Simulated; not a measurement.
**CeNiAsO: parallel and opposed starts**

Wanted: the moments of CeNiAsO and the energy of each order that was tried.

Main program and level: unnamed code; PBE with U = 6 eV on Ce f; plane-wave spin-polarised DFT, collinear, default PAW files, self-consistent single point.

Experimental background.

“Incommensurate magnetism near quantum criticality in CeNiAsO” (2017, arxiv:1707.09645) reports for CeNiAsO, tetragonal 1111 (ZrCuSiAs type), by neutron powder diffraction (polycrystalline, 2 K): moment (ordered staggered moment per Ce, commensurate coplanar phase) 0.37 ± 0.05 μB [Model-dependent fit to weak magnetic peaks in difference data; moment canted about 36 …].

This is a report of a sequence of runs, with most program output left out.

In doubt: a part-filled 4f shell, where there is one, can sit in one of many states, so energies may not be the lowest and differences between runs may mislead.

### 1. Set-up

It takes space group P4/nmm (No. 129, tetragonal). Conventional cell: a = 4.015 Å, b = 4.015 Å, c = 7.907 Å, α = 90.00°, β = 90.00°, γ = 90.00°. Nearest to Ce lie 4 O at 2.35 Å. Nearest to Ni lie 4 As at 2.33 Å. Nearest to As lie 4 Ni at 2.33 Å. Nearest to O lie 4 Ce at 2.35 Å. Farther neighbours and most contacts between anions are not listed.

Coordinates:

```cif
data_structure
_symmetry_space_group_name_H-M 'P4/nmm:1'
_symmetry_Int_Tables_number 129
_cell_length_a 4.0145
_cell_length_b 4.0145
_cell_length_c 7.9072
_cell_angle_alpha 90.000
_cell_angle_beta 90.000
_cell_angle_gamma 90.000
_cell_volume 127.44
loop_
_atom_site_label
_atom_site_type_symbol
_atom_site_symmetry_multiplicity
_atom_site_Wyckoff_symbol
_atom_site_fract_x
_atom_site_fract_y
_atom_site_fract_z
_atom_site_occupancy
Ce1 Ce 2 c 0.00000 0.50000 0.84526 1
Ni1 Ni 2 b 0.00000 0.00000 0.50000 1
As1 As 2 c 0.00000 0.50000 0.35137 1
O1 O 2 a 0.00000 0.00000 0.00000 1
```

### 2. Order 1, typed as ferro ++++

The first start has every moment pointing the same way.

input.yaml

```yaml
crystal:
  lattice:
    - [4.014537, 0.0, 0.0]
    - [0.0, 4.014537, 0.0]
    - [0.0, 0.0, 7.90723]
  atoms:
    - { symbol: Ce, position: [0.0, 0.5, 0.845261], spin: 1.0 }
    - { symbol: Ce, position: [0.5, 0.0, 0.154739], spin: 1.0 }
    - { symbol: Ni, position: [0.0, 0.0, 0.5], spin: 1.0 }
    - { symbol: Ni, position: [0.5, 0.5, 0.5], spin: 1.0 }
    - { symbol: As, position: [0.0, 0.5, 0.351368] }
    - { symbol: As, position: [0.5, 0.0, 0.648632] }
    - { symbol: O, position: [0.0, 0.0, 0.0] }
    - { symbol: O, position: [0.5, 0.5, 0.0] }
magnetization:
  spin_polarized: true
kpoints:
  mp_grid: { grid: [10, 10, 6] }
hamiltonian:
  xc: pbe
  hubbard: { sites: [{ species: Ce, l: f, u_eff: 6.0 }] }
scf:
  occupations: { method: fermi_dirac, width: 0.15 }
checkpoint:
  write: ground.run
  compress: false
  write_wavefunctions: false
  write_every: 100000
output:
  write_density: true
  write_potential: true
  elf: true
  volumetric_format: npy
```

On the command line:

```bash
> dft run input.yaml --threads 4 --pin off --max-ram 8192MiB --backend cpu --events-out ev --progress --plain --runs-dir out
```

Wall time 3.6 min (4 threads of Arm Neoverse V2, shared host); peak memory 1.9 GiB; 14 min of CPU time.

Site moment by atom:

```csv
atom,site moment (μB)
Ce1,0.920
Ce2,0.920
Ni3,-0.011
Ni4,0.008
As5,-0.003
As6,-0.003
O7,-0.014
O8,-0.004
```

The run ends ferromagnetic, with moments up to 0.920 μB; some typed moments fell under 0.15 μB.

Spin density in the ac plane at fractional y = 0.000, with atoms of Ce and Ni and As and O within 0.2 Å of it.

Values in e/Å³, 24 rows by 14 columns, each cell a mean:
```
0.0 0.0 0.0 0.0 0.0 0.0 0.0 0.0 0.0 0.0 0.0 0.0 0.0 0.0
0.0 0.0 0.0 0.0 0.0 0.0 0.0 0.0 0.0 0.0 0.0 0.0 0.0 0.0
0.0 0.0 0.0 0.0 0.0 0.0 0.0 0.0 0.0 0.0 0.0 0.0 0.0 0.0
0.0 0.0 0.0 0.0 0.0 0.0 0.0 0.0 0.0 0.0 0.0 0.0 0.0 0.0
0.0 0.0 0.0 0.0 0.0 0.0 0.0 0.0 0.0 0.0 0.0 0.0 0.0 0.0
0.0 0.0 0.0 0.0 0.0 0.0 0.0 0.0 0.0 0.0 0.0 0.0 0.0 0.0
0.0 0.0 0.0 0.0 0.0 0.0 0.0 0.0 0.0 0.0 0.0 0.0 0.0 0.0
0.0 0.0 0.0 0.0 0.0 0.0 0.0 0.0 0.0 0.0 0.0 0.0 0.0 0.0
0.0 0.0 0.0 0.0 0.0 0.0 0.0 0.0 0.0 0.0 0.0 0.0 0.0 0.0
0.0 0.0 0.0 0.0 0.0 0.0 0.0 0.0 0.0 0.0 0.0 0.0 0.0 0.0
0.0 0.0 0.0 0.0 0.0 0.0 0.0 0.0 0.0 0.0 0.0 0.0 0.0 0.0
0.0 0.0 0.0 0.0 0.0 0.0 0.0 0.0 0.0 0.0 0.0 0.0 0.0 0.0
0.0 0.0 0.0 0.0 0.0 0.0 0.0 0.0 0.0 0.0 0.0 0.0 0.0 0.0
0.0 0.0 0.0 0.0 0.0 0.0 0.0 0.0 0.0 0.0 0.0 0.0 0.0 0.0
0.0 0.0 0.0 0.0 0.0 0.0 0.0 0.0 0.0 0.0 0.0 0.0 0.0 0.0
0.0 0.0 0.0 0.0 0.0 0.0 0.0 0.0 0.0 0.0 0.0 0.0 0.0 0.0
0.0 0.0 0.0 0.0 0.0 0.0 0.0 0.0 0.0 0.0 0.0 0.0 0.0 0.0
0.0 0.0 0.0 0.0 0.1 0.2 0.1 0.1 0.2 0.1 0.0 0.0 0.0 0.0
0.0 0.0 0.0 0.0 0.1 0.3 0.6 0.6 0.5 0.2 0.0 0.0 0.0 0.0
0.0 0.0 0.0 0.0 0.0 0.3 1.2 1.5 0.8 0.2 0.0 0.0 0.0 0.0
0.0 0.0 0.0 0.0 0.0 0.3 1.2 1.5 0.8 0.2 0.0 0.0 0.0 0.0
0.0 0.0 0.0 0.0 0.1 0.2 0.5 0.5 0.4 0.2 0.0 0.0 0.0 0.0
0.0 0.0 0.0 0.0 0.0 0.1 0.1 0.1 0.1 0.1 0.0 0.0 0.0 0.0
0.0 0.0 0.0 0.0 0.0 0.0 0.0 0.0 0.0 0.0 0.0 0.0 0.0 0.0
```
Columns run along a (4.0 Å), rows up along c (7.9 Å). Atoms in or near the plane, at fractional coordinates: Ce at (0.50, 0.15), Ni at (0.00, 0.50), As at (0.50, 0.65), O at (0.00, 0.00).

Valence density in the ac plane at fractional y = 0.000, with atoms of Ce and Ni and As and O within 0.2 Å of it. It is the smooth field of the valence electrons, not physical close to the nuclei.

Ten steps, logarithmic in the rise over the least value, from '_' (-2 e/Å³) to '@' (48 e/Å³), each cell a mean:
```
**++==----------------====++
======------------------====
----------------------------
----------------------------
----------------------------
------------======----------
--------====++**++==--------
--------==++##%%##++==------
--------==++%%%%##++==------
============****++==========
##**====--==========--==++##
@@%%++==--------------==**@@
%%##====--------------==++%%
**++==------------------==++
==------------------------==
----------------------------
----------------------------
--------============--------
--------========++====------
--------====--__======------
------======--__======------
======--====++==++====--====
++++================--====++
**++====--------------==++**
```
Columns run along a (4.0 Å), rows up along c (7.9 Å). Atoms in or near the plane, at fractional coordinates: Ce at (0.50, 0.15), Ni at (0.00, 0.50), As at (0.50, 0.65), O at (0.00, 0.00).

ELF in the ac plane at fractional y = 0.000, with atoms of Ce and Ni and As and O within 0.2 Å of it. It is the smooth field of the valence electrons, not physical close to the nuclei.

Values, 24 rows by 14 columns, each cell a mean:
```
0.58 0.73 0.80 0.62 0.19 0.06 0.05 0.05 0.05 0.07 0.35 0.69 0.81 0.69
0.79 0.79 0.71 0.49 0.16 0.05 0.03 0.02 0.03 0.06 0.27 0.56 0.76 0.80
0.66 0.61 0.43 0.22 0.08 0.07 0.08 0.09 0.07 0.07 0.12 0.27 0.51 0.63
0.23 0.19 0.11 0.09 0.16 0.29 0.44 0.47 0.39 0.25 0.12 0.09 0.14 0.20
0.07 0.07 0.11 0.23 0.48 0.64 0.72 0.73 0.70 0.61 0.37 0.19 0.09 0.07
0.08 0.12 0.27 0.50 0.69 0.73 0.73 0.73 0.73 0.72 0.64 0.44 0.19 0.10
0.20 0.26 0.46 0.63 0.69 0.65 0.52 0.47 0.57 0.67 0.68 0.60 0.37 0.23
0.24 0.29 0.48 0.61 0.64 0.49 0.24 0.23 0.31 0.55 0.65 0.59 0.39 0.27
0.20 0.22 0.37 0.56 0.60 0.42 0.18 0.20 0.23 0.49 0.62 0.52 0.29 0.21
0.26 0.23 0.23 0.40 0.58 0.52 0.33 0.27 0.40 0.55 0.54 0.34 0.21 0.24
0.45 0.36 0.24 0.26 0.50 0.55 0.50 0.48 0.52 0.55 0.41 0.24 0.27 0.39
0.67 0.50 0.27 0.20 0.35 0.48 0.49 0.49 0.49 0.46 0.26 0.20 0.34 0.55
0.54 0.42 0.24 0.16 0.23 0.31 0.35 0.35 0.34 0.30 0.18 0.17 0.30 0.46
0.32 0.27 0.19 0.16 0.20 0.20 0.19 0.18 0.20 0.21 0.18 0.16 0.22 0.29
0.20 0.19 0.19 0.19 0.16 0.12 0.08 0.07 0.09 0.13 0.18 0.19 0.18 0.19
0.23 0.23 0.21 0.15 0.10 0.09 0.08 0.08 0.09 0.09 0.12 0.17 0.22 0.23
0.22 0.19 0.13 0.11 0.23 0.39 0.45 0.44 0.45 0.35 0.16 0.11 0.15 0.20
0.12 0.10 0.08 0.20 0.62 0.82 0.83 0.81 0.84 0.79 0.45 0.15 0.08 0.10
0.06 0.05 0.11 0.42 0.84 0.89 0.76 0.68 0.84 0.89 0.72 0.31 0.06 0.05
0.13 0.09 0.13 0.51 0.88 0.84 0.30 0.10 0.53 0.86 0.80 0.38 0.08 0.10
0.47 0.33 0.16 0.42 0.86 0.83 0.29 0.09 0.53 0.85 0.74 0.31 0.19 0.38
0.79 0.73 0.40 0.26 0.68 0.87 0.83 0.78 0.86 0.86 0.48 0.25 0.56 0.75
0.70 0.78 0.69 0.34 0.37 0.71 0.85 0.85 0.82 0.63 0.26 0.44 0.78 0.76
0.36 0.66 0.80 0.54 0.17 0.27 0.46 0.50 0.40 0.22 0.26 0.64 0.80 0.57
```
Columns run along a (4.0 Å), rows up along c (7.9 Å). Atoms in or near the plane, at fractional coordinates: Ce at (0.50, 0.15), Ni at (0.00, 0.50), As at (0.50, 0.65), O at (0.00, 0.00).

### 3. Run 2 (antiferro +−+−)

Now an order with opposed moments, at the same cutoff and smearing.

To compare like with like, the orbital state of the lowest run so far is carried over.

input.yaml

```yaml
crystal:
  lattice:
    - [4.014537, 0.0, 0.0]
    - [0.0, 4.014537, 0.0]
    - [0.0, 0.0, 7.90723]
  atoms:
    - { symbol: Ce, position: [0.0, 0.5, 0.845261], spin: 1.0 }
    - { symbol: Ce, position: [0.5, 0.0, 0.154739], spin: -1.0 }
    - { symbol: Ni, position: [0.0, 0.0, 0.5], spin: 1.0 }
    - { symbol: Ni, position: [0.5, 0.5, 0.5], spin: -1.0 }
    - { symbol: As, position: [0.0, 0.5, 0.351368] }
    - { symbol: As, position: [0.5, 0.0, 0.648632] }
    - { symbol: O, position: [0.0, 0.0, 0.0] }
    - { symbol: O, position: [0.5, 0.5, 0.0] }
magnetization:
  spin_polarized: true
kpoints:
  mp_grid: { grid: [10, 10, 6] }
hamiltonian:
  xc: pbe
  hubbard:
    occupation_matrices:
      a0_more:
        matrix:
          - [0.0093, 0.0, 0.0, -0.0005, 0.0, 0.0, 0.0]
          - [0.0, 0.0082, 0.0, 0.0, 0.0, -0.0003, 0.0]
          - [0.0, 0.0, 0.6352, 0.0, 0.0, 0.0, -0.4698]
          - [-0.0005, 0.0, 0.0, 0.0211, 0.0, 0.0, 0.0]
          - [0.0, 0.0, 0.0, 0.0, 0.0107, 0.0, 0.0]
          - [0.0, -0.0003, 0.0, 0.0, 0.0, 0.0111, 0.0]
          - [0.0, 0.0, -0.4698, 0.0, 0.0, 0.0, 0.3643]
      a0_less:
        matrix:
          - [0.0087, 0.0, 0.0, 0.0001, 0.0, 0.0, 0.0]
          - [0.0, 0.0074, 0.0, 0.0, 0.0, -0.0007, 0.0]
          - [0.0, 0.0, 0.007, 0.0, 0.0, 0.0, 0.001]
          - [0.0001, 0.0, 0.0, 0.019, 0.0, 0.0, 0.0]
          - [0.0, 0.0, 0.0, 0.0, 0.0101, 0.0, 0.0]
          - [0.0, -0.0007, 0.0, 0.0, 0.0, 0.0102, 0.0]
          - [0.0, 0.0, 0.001, 0.0, 0.0, 0.0, 0.0098]
      a1_more:
        matrix:
          - [0.0093, 0.0, 0.0, 0.0005, 0.0, 0.0, 0.0]
          - [0.0, 0.6352, 0.0, 0.0, 0.0, 0.4698, 0.0]
          - [0.0, 0.0, 0.0082, 0.0, 0.0, 0.0, 0.0003]
          - [0.0005, 0.0, 0.0, 0.0211, 0.0, 0.0, 0.0]
          - [0.0, 0.0, 0.0, 0.0, 0.0107, 0.0, 0.0]
          - [0.0, 0.4698, 0.0, 0.0, 0.0, 0.3643, 0.0]
          - [0.0, 0.0, 0.0003, 0.0, 0.0, 0.0, 0.0111]
      a1_less:
        matrix:
          - [0.0087, 0.0, 0.0, -0.0001, 0.0, 0.0, 0.0]
          - [0.0, 0.007, 0.0, 0.0, 0.0, -0.001, 0.0]
          - [0.0, 0.0, 0.0074, 0.0, 0.0, 0.0, 0.0007]
          - [-0.0001, 0.0, 0.0, 0.019, 0.0, 0.0, 0.0]
          - [0.0, 0.0, 0.0, 0.0, 0.0101, 0.0, 0.0]
          - [0.0, -0.001, 0.0, 0.0, 0.0, 0.0098, 0.0]
          - [0.0, 0.0, 0.0007, 0.0, 0.0, 0.0, 0.0102]
    sites:
      - { site: 0, l: f, u_eff: 6.0, starting_ns: [{ spin: up, occupation_matrix: a0_more }, { spin: down, occupation_matrix: a0_less }] }
      - { site: 1, l: f, u_eff: 6.0, starting_ns: [{ spin: up, occupation_matrix: a1_less }, { spin: down, occupation_matrix: a1_more }] }
scf:
  occupations: { method: fermi_dirac, width: 0.15 }
  lower_state_search: "off"
checkpoint:
  write: ground.run
  compress: false
  write_wavefunctions: false
  write_every: 100000
```

Elapsed: 4 min, on 4 threads; peak memory 2.3 GiB; 16 min of CPU time.

Site moment by atom:

```csv
atom,site moment (μB)
Ce1,0.920
Ce2,-0.920
Ni3,0.000
Ni4,0.000
As5,0.003
As6,-0.003
O7,0.000
O8,0.000
```

The run ends antiferromagnetic, with moments up to 0.920 μB; some typed moments fell under 0.15 μB.

### 4. Run 3 (antiferro q=(1/2,1/2,0) +−+−+−+−)

Wavevectors q are in fractions of the reciprocal vectors of the first cell as typed.

To compare like with like, the orbital state of the lowest run so far is carried over.

The cell is doubled to 16 atoms to hold this order.

input.yaml

```yaml
crystal:
  lattice:
    - [8.029074, 0.0, 0.0]
    - [4.014537, 4.014537, 0.0]
    - [0.0, 0.0, 7.90723]
  atoms:
    - { symbol: Ce, position: [0.75, 0.5, 0.845261], spin: 1.0 }
    - { symbol: Ce, position: [0.25, 0.5, 0.845261], spin: -1.0 }
    - { symbol: Ce, position: [0.25, 0.0, 0.154739], spin: 1.0 }
    - { symbol: Ce, position: [0.75, 0.0, 0.154739], spin: -1.0 }
    - { symbol: Ni, position: [0.0, 0.0, 0.5], spin: 1.0 }
    - { symbol: Ni, position: [0.5, 0.0, 0.5], spin: -1.0 }
    - { symbol: Ni, position: [0.0, 0.5, 0.5], spin: 1.0 }
    - { symbol: Ni, position: [0.5, 0.5, 0.5], spin: -1.0 }
    - { symbol: As, position: [0.75, 0.5, 0.351368] }
    - { symbol: As, position: [0.25, 0.5, 0.351368] }
    - { symbol: As, position: [0.25, 0.0, 0.648632] }
    - { symbol: As, position: [0.75, 0.0, 0.648632] }
    - { symbol: O, position: [0.0, 0.0, 0.0] }
    - { symbol: O, position: [0.5, 0.0, 0.0] }
    - { symbol: O, position: [0.0, 0.5, 0.0] }
    - { symbol: O, position: [0.5, 0.5, 0.0] }
magnetization:
  spin_polarized: true
kpoints:
  mp_grid: { grid: [5, 10, 6] }
hamiltonian:
  xc: pbe
  hubbard:
    occupation_matrices:
      a0_more:
        matrix:
          - [0.0093, 0.0, 0.0, -0.0004, 0.0, 0.0, 0.0]
          - [0.0, 0.0082, 0.0, 0.0, 0.0, -0.0003, 0.0]
          - [0.0, 0.0, 0.6355, 0.0, 0.0, 0.0, -0.4696]
          - [-0.0004, 0.0, 0.0, 0.021, 0.0, 0.0, 0.0]
          - [0.0, 0.0, 0.0, 0.0, 0.0107, 0.0, 0.0]
          - [0.0, -0.0003, 0.0, 0.0, 0.0, 0.0109, 0.0]
          - [0.0, 0.0, -0.4696, 0.0, 0.0, 0.0, 0.3641]
      a0_less:
        matrix:
          - [0.0087, 0.0, 0.0, 0.0, 0.0, 0.0, 0.0]
          - [0.0, 0.0074, 0.0, 0.0, 0.0, -0.0007, 0.0]
          - [0.0, 0.0, 0.007, 0.0, 0.0, 0.0, 0.001]
          - [0.0, 0.0, 0.0, 0.0191, 0.0, 0.0, 0.0]
          - [0.0, 0.0, 0.0, 0.0, 0.0101, 0.0, 0.0]
          - [0.0, -0.0007, 0.0, 0.0, 0.0, 0.0103, 0.0]
          - [0.0, 0.0, 0.001, 0.0, 0.0, 0.0, 0.0098]
      a1_more:
        matrix:
          - [0.0093, 0.0, 0.0, 0.0004, 0.0, 0.0, 0.0]
          - [0.0, 0.6355, 0.0, 0.0, 0.0, 0.4696, 0.0]
          - [0.0, 0.0, 0.0082, 0.0, 0.0, 0.0, 0.0003]
          - [0.0004, 0.0, 0.0, 0.021, 0.0, 0.0, 0.0]
          - [0.0, 0.0, 0.0, 0.0, 0.0107, 0.0, 0.0]
          - [0.0, 0.4696, 0.0, 0.0, 0.0, 0.3641, 0.0]
          - [0.0, 0.0, 0.0003, 0.0, 0.0, 0.0, 0.0109]
      a1_less:
        matrix:
          - [0.0087, 0.0, 0.0, 0.0, 0.0, 0.0, 0.0]
          - [0.0, 0.007, 0.0, 0.0, 0.0, -0.001, 0.0]
          - [0.0, 0.0, 0.0074, 0.0, 0.0, 0.0, 0.0007]
          - [0.0, 0.0, 0.0, 0.0191, 0.0, 0.0, 0.0]
          - [0.0, 0.0, 0.0, 0.0, 0.0101, 0.0, 0.0]
          - [0.0, -0.001, 0.0, 0.0, 0.0, 0.0098, 0.0]
          - [0.0, 0.0, 0.0007, 0.0, 0.0, 0.0, 0.0103]
    sites:
      - { site: 0, l: f, u_eff: 6.0, starting_ns: [{ spin: up, occupation_matrix: a0_more }, { spin: down, occupation_matrix: a0_less }] }
      - { site: 1, l: f, u_eff: 6.0, starting_ns: [{ spin: up, occupation_matrix: a0_less }, { spin: down, occupation_matrix: a0_more }] }
      - { site: 2, l: f, u_eff: 6.0, starting_ns: [{ spin: up, occupation_matrix: a1_more }, { spin: down, occupation_matrix: a1_less }] }
      - { site: 3, l: f, u_eff: 6.0, starting_ns: [{ spin: up, occupation_matrix: a1_less }, { spin: down, occupation_matrix: a1_more }] }
scf:
  occupations: { method: fermi_dirac, width: 0.15 }
  lower_state_search: "off"
checkpoint:
  write: ground.run
  compress: false
  write_wavefunctions: false
  write_every: 100000
```

Wall time 4.3 min (4 threads); peak memory 4.6 GiB.

Residual by cycle:

cycle, log10 residual and a bar from the least value:
```
        1        2.4 ##############################
        3        1.5 ###########################
        5        0.3 #######################
        7       -0.3 ####################
        9        0.0 ######################
       11       -1.4 #################
       13       -2.0 ###############
       15       -2.5 #############
       17       -4.6 ######
       19       -5.4 ###
       21       -6.3 
       23       -6.1 #
```

The run was cut off at its time limit.

After 23 cycles the residual stands at 7.7e-7.

### 5. Run 4 (antiferro q=(0,0,1/2) +−+−−+−+)

A self-consistent run from these starting moments shows which magnetic state they lead to.

The shells start from the occupation matrices of the lowest run so far, in the hope that the orders share one orbital state.

This order needs a doubled cell of 16 atoms.

input.yaml, the sections that differ from step 4:

```yaml
crystal:
  lattice:
    - [4.014537, 0.0, 0.0]
    - [0.0, 4.014537, 0.0]
    - [0.0, 0.0, 15.81446]
  atoms:
    - { symbol: Ce, position: [0.0, 0.5, 0.4226305], spin: 1.0 }
    - { symbol: Ce, position: [0.0, 0.5, 0.9226305], spin: -1.0 }
    - { symbol: Ce, position: [0.5, 0.0, 0.0773695], spin: 1.0 }
    - { symbol: Ce, position: [0.5, 0.0, 0.5773695], spin: -1.0 }
    - { symbol: Ni, position: [0.0, 0.0, 0.25], spin: -1.0 }
    - { symbol: Ni, position: [0.0, 0.0, 0.75], spin: 1.0 }
    - { symbol: Ni, position: [0.5, 0.5, 0.25], spin: -1.0 }
    - { symbol: Ni, position: [0.5, 0.5, 0.75], spin: 1.0 }
    - { symbol: As, position: [0.0, 0.5, 0.175684] }
    - { symbol: As, position: [0.0, 0.5, 0.675684] }
    - { symbol: As, position: [0.5, 0.0, 0.324316] }
    - { symbol: As, position: [0.5, 0.0, 0.824316] }
    - { symbol: O, position: [0.0, 0.0, 0.0] }
    - { symbol: O, position: [0.0, 0.0, 0.5] }
    - { symbol: O, position: [0.5, 0.5, 0.0] }
    - { symbol: O, position: [0.5, 0.5, 0.5] }
kpoints:
  mp_grid: { grid: [10, 10, 3] }
# magnetization, hamiltonian, scf, checkpoint: as in step 4
```

Elapsed: 3.1 min, on 4 threads; peak memory 2.6 GiB.

The run ends antiferromagnetic, with moments up to 0.920 μB; some typed moments fell under 0.15 μB.

(Part 1 of 2 ends here.)

[Logs and program files are shortened in this print: banners, set-up blocks, solver, clock and traceback lines can be left out without a mark of their own.]

[Logs are printed without paths, hosts, clocks, repeated set-up lines and the standing remarks that a program may print on its own settings, such as how far it seeks lower states.]

[Hosts, paths, dates, database ids (printed as entryN), source tags and the programs' standing remarks are cut or masked in the printed files.]

[Where a cell is said to come from a database of computed structures, the database is the Materials Project.]
